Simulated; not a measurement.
# C (Fd-3m):H_i (antibonding, by C), thermodynamic levels from a 128-atom cell

Charge states of H_i (antibonding, by C) in C (Fd-3m), set against the band edges. Model: a cell of 128 host atoms with 1 H put in.

Program: an electronic-structure code. Level of theory: place-levels on PBEsol runs: charge-transition levels and formation energies with image-charge correction and potential alignment at the atomic sites; PAW set soft_1. Results are calculated unless marked as measured.

## 1. Starting point

The cell holds 129 atoms: 128 C and 1 H. Its edges and angles: a = 10.353 Å, b = 10.353 Å, c = 10.353 Å, α = 60.0°, β = 60.0°, γ = 60.0°. It derives from C (space group Fd-3m). Nearest the centre at fractional (0.634, 0.455, 0.455): H129 at 0.00 Å, C85 at 1.13 Å, C84 at 1.61 Å, C78 at 1.61 Å, C86 at 1.61 Å, C109 at 1.79 Å, C115 at 1.79 Å, C117 at 1.79 Å.

Screening for the image-charge correction: ε∞ = 5.87, ε0 = 5.87, from a response run on this crystal (DFPT, PBEsol) at that run's own cell.

The relaxed host is scaled by +3.0 % along all axes; the dielectric constants are those of the unstrained host.

The cell's shortest repeat is 10.4 Å.

## 2. Charge states

A transition level is the Fermi level at which two charge states cost the same, so each charge needs its own total energy, at its own relaxed structure.

Random displacements of about 0.05 Å break the site symmetry at the start, so that the relaxation can reach a distorted minimum if there is one. Forces are taken at one point at (¼, ¼, ¼). The cell holds 1 electron more than the neutral one, with a uniform background that keeps it neutral on the whole.

The sampling was tested on the host first: at the k-points planned (1x1x1 shifted 0.25 0.25 0.25) its energy lies 0.032 eV an atom from the dense-mesh value, so the final energies take a denser sampling.

One state's input; the others differ in charge, spin, start and seed, and in occupations where the table says so.

Contents of qm1.relax/input.yaml:

```yaml
crystal:
  lattice:
    - [0.0, 7.32074943, 7.32074943]
    - [7.32074943, 0.0, 7.32074943]
    - [7.32074943, 7.32074943, 0.0]
  atoms:
    - { symbol: C, position: [0.0, 0.0, 0.0] }
    - { symbol: C, position: [0.0625, 0.0625, 0.0625] }
[... 51 atom lines left out ...]
    - { symbol: C, position: [0.3125, 0.5625, 0.5625] }
[... 21 atom lines left out ...]
    - { symbol: C, position: [0.5625, 0.3125, 0.3125] }
    - { symbol: C, position: [0.5, 0.25, 0.5] }
    - { symbol: C, position: [0.5625, 0.3125, 0.5625] }
    - { symbol: C, position: [0.5, 0.25, 0.75] }
[... 3 atom lines left out ...]
    - { symbol: C, position: [0.5, 0.5, 0.25] }
    - { symbol: C, position: [0.5625, 0.5625, 0.3125] }
    - { symbol: C, position: [0.5, 0.5, 0.5] }
    - { symbol: C, position: [0.5625, 0.5625, 0.5625] }
    - { symbol: C, position: [0.5, 0.5, 0.75] }
[... 3 atom lines left out ...]
    - { symbol: C, position: [0.5, 0.75, 0.25] }
    - { symbol: C, position: [0.5625, 0.8125, 0.3125] }
    - { symbol: C, position: [0.5, 0.75, 0.5] }
[... 14 atom lines left out ...]
    - { symbol: C, position: [0.8125, 0.3125, 0.3125] }
    - { symbol: C, position: [0.75, 0.25, 0.5] }
    - { symbol: C, position: [0.8125, 0.3125, 0.5625] }
[... 4 atom lines left out ...]
    - { symbol: C, position: [0.75, 0.5, 0.25] }
    - { symbol: C, position: [0.8125, 0.5625, 0.3125] }
    - { symbol: C, position: [0.75, 0.5, 0.5] }
[... 11 atom lines left out ...]
    - { symbol: H, position: [0.633796, 0.455401, 0.455401] }
  host:
    repeats: [4, 4, 4]
    atoms:
      - { symbol: C, position: [0.0, 0.0, 0.0] }
      - { symbol: C, position: [0.25, 0.25, 0.25] }
total_charge: -1
basis:
  ecutwfc: 420
  xc_grid: 2
hamiltonian:
  xc: pbesol
  pseudopotentials: { kind: paw, paw: { folder: soft_1 }, xc_functional: pbe }
kpoints:
  mp_grid: { grid: [1, 1, 1], shift: [0.25, 0.25, 0.25] }
scf:
  occupations: { method: fixed }
  max_iter: 100
output:
  forces: true
  charged_corrections:
    epsilon: 5.87
    static_epsilon: 5.87
    defect_position: [0.633796, 0.455401, 0.455401]
relax:
  f_tol: 0.02
  max_steps: 80
  random_displacement: { amplitude: 0.05, seed: 975 }
checkpoint:
  write: "../qm1.relax.run"
  compress: false
  write_wavefunctions: true
  write_every: 100000
```

Run with:

```bash
$ dft run input.yaml --threads 4 --pin off --max-ram 7536MiB --backend cpu --events-out ev --progress --plain --runs-dir out
```

Defect states can disperse in a cell of this size, so the energy is taken again at a 2×2×2 shifted mesh, on the relaxed structure.

The run of this state that the levels use, under PBEsol:

Contents of qm1.point/input.yaml:

```yaml
crystal:
  checkpoint: "../qm1.relax.run"
  host: checkpoint
total_charge: -1
basis:
  ecutwfc: 420
  xc_grid: 2
hamiltonian:
  xc: pbesol
  pseudopotentials: { kind: paw, paw: { folder: soft_1 }, xc_functional: pbe }
kpoints:
  mp_grid: { grid: [2, 2, 2], shift: [0.5, 0.5, 0.5] }
scf:
  occupations: { method: fermi_dirac, width: 0.01 }
  max_iter: 100
output:
  forces: true
  eigenvalues: true
  charged_corrections:
    epsilon: 5.87
    static_epsilon: 5.87
    defect_position: [0.633796, 0.455401, 0.455401]
  eigenstates: { localisation: true }
  populations: true
  band_densities: [{ bands: [v1, v1] }, { bands: [c1, c1] }]
  write_density: true
  write_potential: true
  volumetric_format: npy
  elf: true
checkpoint:
  read: "../qm1.relax.run"
  write: "../qm1.point.run"
  compress: false
  write_wavefunctions: false
  write_every: 100000
```

Relaxations under PBEsol at one point at (¼, ¼, ¼); times on 4 threads of Arm Neoverse V1, shared host:

```csv
charge,moment (μB),occupations,outcome,steps,largest displacement against the far atoms (Å),time
−1,0,fixed,converged,6,0.39,90 s
0,1,fixed,converged,7,0.45,3.9 min
+1,0,fixed,converged,13,1.07,2.9 min
```

Single points under PBEsol at a 2×2×2 shifted mesh; times on 4 threads of Arm Neoverse V1, shared host:

| charge | moment (μB) | occupations | outcome | time |
| --- | --- | --- | --- | --- |
| −1 | 0 | fermi-dirac | converged | 2.2 min |
| 0 | 1 | fermi-dirac | converged | 4.6 min |
| +1 | 0 | fermi-dirac | converged | 2.4 min |

Distances (Å) from H129 to the nearest atoms after relaxation with PBEsol:

| charge | moment (μB) | 1. | 2. | 3. | 4. | 5. | 6. |
| --- | --- | --- | --- | --- | --- | --- | --- |
| −1 | 0 | C 1.09 | C 1.67 | C 1.67 | C 1.69 | C 1.80 | C 1.80 |
| 0 | 1 | C 1.59 | C 1.59 | C 1.59 | C 1.60 | C 1.85 | C 1.85 |
| +1 | 0 | C 1.15 | C 1.16 | C 1.82 | C 1.93 | C 1.98 | C 2.17 |

## 3. Placing the levels, PBEsol

A charged cell interacts with its images and the background, and its potential has another zero than the host's. place-levels removes the first by a point-charge model, screened by the static dielectric constant since the ions have relaxed around the charge, and the second by comparing potentials at atoms far from the defect.

The host is a run of the defect-free crystal in the same cutoffs, grids and k-points, so that basis and sampling errors cancel in part in the differences. The host is run in a cell of 2 atoms on a matching mesh. Its band edges are searched through the zone by a band path, so the gap is smaller than, or equal to, that on the mesh. Chemical potentials are energies per atom of H (H2 molecule), run with the same functional and cutoff.

Contents of levels.point.yaml:

```yaml
host:
  run: host.point.run
states: [qm1.point.run, q0_M1.point.run, qp1.point.run]
geometry_from:
  qm1.point.run: qm1.relax.run
  q0_M1.point.run: q0_M1.relax.run
  qp1.point.run: qp1.relax.run
  host.point.run: host.relax.run
chemical_potentials:
  H:
    energy: -15.609228
    dataset: "<sha256 of the dataset>"
epsilon: 5.87
static_epsilon: 5.87
vertical:
  - { from: qm1.point.run, to: qm1.point_neutral.run }
  - { from: qp1.point.run, to: qp1.point_neutral.run }
```

Run with:

```bash
$ dft place-levels levels.point.yaml -- --threads 4 --pin off --max-ram 7536MiB
```

Numbers of over 12 decimals in the logs are rounded to 6 here.

What it wrote:

```text
[... repeated set-up lines and file paths are left out, and long positions are rounded to six places ...]
(+1/0) 2.381 eV above the valence edge, 1.446 eV under the conduction edge
(0/-1) 2.808 eV above the valence edge, 1.019 eV under the conduction edge
formation energy of charge +1: +2.928 eV with the Fermi level at the valence edge
formation energy of charge 0: +5.309 eV with the Fermi level at the valence edge
formation energy of charge -1: +8.117 eV with the Fermi level at the valence edge
vertical -1 to 0: no energy, since no alignment is typed
  the change from vertical[0].from (qm1.point.run) to vertical[0].to (qm1.point_neutral.run): by its potential at epsilon 5.87 it stands at 0.380 0.529 0.529, with an rms radius of about 2.3 Å (2.0 0.9 0.9 Å across the planes of the cell's vectors); [...]
vertical +1 to 0: no energy, since no alignment is typed
  the change from vertical[1].from (qp1.point.run) to vertical[1].to (qp1.point_neutral.run): by its spins about the atoms it stands at 0.537 0.537 0.403, with an rms radius of about 2.3 Å (1.1 1.1 1.7 Å across the planes of the cell's vectors); [...]
  edges by pbesol, gap 3.827 eV; the host is sampled to repeats of 20.71 Å
  the defect's cells are sampled to repeats of 20.71 Å, like sampling
  charge +1: -31590.7002 eV with its correction of +0.383 eV, at epsilon 5.87, aligned at sites: -0.0119 eV, mean over 38 atomic sites at or beyond 5.18 Å from the defect at [0.6338, 0.4554, 0.4554], with +0.002645 for the charge's moments and without [...]
  charge 0: +0.000 eV for its dipole among its images, +0.000 omitted
  charge -1: -31561.5733 eV with its correction of +0.319 eV, at epsilon 5.87, aligned at sites: +0.0648 eV, mean over 38 atomic sites at or beyond 5.18 Å from the defect at [0.6338, 0.4554, 0.4554], with +0.011146 for the charge's moments and without [...]
  of states[2] (qp1.point.run): how wide its charge is, is not read beside other atoms or cores, and a band state would take no correction. [...]
  of states[0] (qm1.point.run): it parts from the run at its places by a charge that spreads by about 2 Å along one vector (1.5 Å or more is wide), by its potential at epsilon 5.87, taken for that of held ions (one typed too small widens it), where the cell [...]
  of vertical[0].from (qm1.point.run): it parts from the run at its places by a charge that spreads by about 2 Å along one vector (1.5 Å or more is wide), by its potential at epsilon 5.87, taken for that of held ions (one typed too small widens it), where the [...]
  of vertical[1].from (qp1.point.run): it parts from the run at its places by a charge that spreads by about 1.7 Å along one vector (1.5 Å or more is wide), by the spins about the atoms, where the cell does not tell a trapped carrier from a band state. [...]
```

The job ended after 0.53 s (4 threads of Arm Neoverse V1, shared host).

Levels between the charges placed, in eV above the valence top:

```
        gap (eV)  (+1/0)  (0/−1)
PBEsol      3.83    2.38    2.81
```

Corrections by state:

```
charge  moment (μB)  image terms and alignment (eV)  band filling (eV)  ε used  over the lowest of its charge, as the program ranks them, band filling apart (eV)
    +1          0.0                           0.383                  -    5.87                                                                              0.000
     0          1.0                           0.000                  -       -                                                                              0.000
    −1          0.0                           0.319                  -    5.87                                                                              0.000
```

The charged structures listed were also run neutral, and place-levels reads from each pair, by the potential or the spins, how wide the charge is by which they differ; that can be the carrier of either run.

```csv
charge,rms radius (Å),spread where it is widest against the cell (Å),wide from (Å),reading
+1,2.3,1.69,1.46,wide
−1,2.3,1.96,1.46,wide
```

The neutral runs of these pairs need not share the spin of the lowest neutral state, and very wide values only mean spread over the cell.

From the program's caveats on the states, each cut to its opening words:

- charge +1: how wide its charge is, is not read beside other atoms or cores, and a band state would take no correction
- charge −1: it parts from the run at its places by a charge that spreads by about 2 Å along one vector (1.5 Å or more is wide), by its potential at epsilon 5.87, taken for [...]

Chemical potentials of the elements' reference phases, run alike. Formation energy by charge state (elemental references; gap 3.83 eV):

| charge | at valence top (eV) | at conduction bottom (eV) | correction included (eV) |
| --- | --- | --- | --- |
| +1 | 2.93 | 6.76 | 0.38 |
| 0 | 5.31 | 5.31 | 0.00 |
| −1 | 8.12 | 4.29 | 0.32 |

| Fermi level (eV) | lowest formation energy (eV) |
| --- | --- |
| 0.00 | 2.93 |
| 0.35 | 3.28 |
| 0.70 | 3.62 |
| 1.04 | 3.97 |
| 1.39 | 4.32 |
| 1.74 | 4.67 |
| 2.09 | 5.02 |
| 2.44 | 5.31 |
| 2.78 | 5.31 |
| 3.13 | 4.99 |
| 3.48 | 4.64 |
| 3.83 | 4.29 |

## 4. Effect of the sampling

The relaxations' own energies give the levels at their sampling, for comparison.

Contents of levels.relax_mesh.yaml:

```yaml
host:
  run: host.relax.run
states: [qm1.relax.run, q0_M1.relax.run, qp1.relax.run]
chemical_potentials:
  H:
    energy: -15.609228
    dataset: "<sha256 of the dataset>"
```

Run with:

```bash
$ dft place-levels levels.relax_mesh.yaml -- --threads 4 --pin off --max-ram 7536MiB
```

What it wrote:

```text
(+1/0) 2.213 eV above the valence edge, 1.606 eV under the conduction edge
(0/-1) 2.682 eV above the valence edge, 1.136 eV under the conduction edge
formation energy of charge +1: +3.003 eV with the Fermi level at the valence edge
formation energy of charge 0: +5.215 eV with the Fermi level at the valence edge
formation energy of charge -1: +7.897 eV with the Fermi level at the valence edge
  edges by pbesol, gap 3.818 eV; the host is sampled to repeats of 10.35 Å
[... the lines on each state left out ...]
```

Wall time 0.18 s (4 threads).

Levels between neighbouring charges, in eV above the valence top:

```
                        gap (eV)  (+1/0)  (0/−1)
one point at (¼, ¼, ¼)      3.82    2.21    2.68
  a 2×2×2 shifted mesh      3.83    2.38    2.81
```

Going from one point at (¼, ¼, ¼) to a 2×2×2 shifted mesh moves the levels that carry no band-filling term by up to 0.17 eV and formation energies against the elements by up to 0.22 eV.

## 5. What came out

```yaml
gap_of_the_host: 3.83 eV (PBEsol)
level_plus_1_over_0: 2.38 eV above the valence top
level_0_minus_1: 2.81 eV above the valence top
lowest_of_the_charges_placed_just_above_the_valence_top_0p02_ev: +1
lowest_of_the_charges_placed_just_below_the_conduction_bottom_0p02_ev: −1
lowest_formation_energy_at_mid_gap_of_the_charges_run_elemental_references: 4.84 eV
standing_of_these_levels: doubtful, see below
```

In words: Of the charges placed (−1, 0 and +1), the lowest changes at 2.38 eV (+1/0) and 2.81 eV (0/−1) above the valence top, in a gap of 3.83 eV. A neutral run at a charged structure lies 1.12 eV below the neutral state placed. Unless it holds a band carrier, charge 0 isn't at its lowest here, and with that energy the steps would read (+1/0) 1.26 eV and (0/−1) 3.93 eV, which can change which charges are lowest. Charges above +1 and below −1 were not placed, so these runs say nothing of levels that involve them. States placed: +1 at 0 μB; 0 at 1 μB; −1 at 0 μB. Other spin states or structures, where not listed, weren't placed. At charge +1 the atom put in ends up to 1.1 Å from its starting place, so the name tells the start alone and the levels can join different sites. H is taken at its element; compounds, which aren't counted here, bound the chemical potentials and would shift these formation energies. Going from one point at (¼, ¼, ¼) to a 2×2×2 shifted mesh moves the levels that carry no band-filling term by up to 0.17 eV and formation energies against the elements by up to 0.22 eV. Limits: PBEsol makes the gap too small and tends to spread out bound carriers; force components of up to 0.24 eV/Å remain in a run at the final settings.

[Logs are printed without paths, hosts, clocks, repeated set-up lines and the standing remarks that a program may print on its own settings, such as how far it seeks lower states.]

[Hosts, paths, dates, database ids (printed as entryN), source tags and the programs' standing remarks are cut or masked in the printed files.]

[Where a table of states has a column of steps, it counts the stored structures, which are thinned; the runs took as many ionic steps or more.]

[A defect's name tells the site on which it was built; relaxed atoms can leave that site.]

[For some hosts the program warned that the k-mesh of the response run may be too coarse for force constants and the static dielectric constant; such warnings are not shown here.]
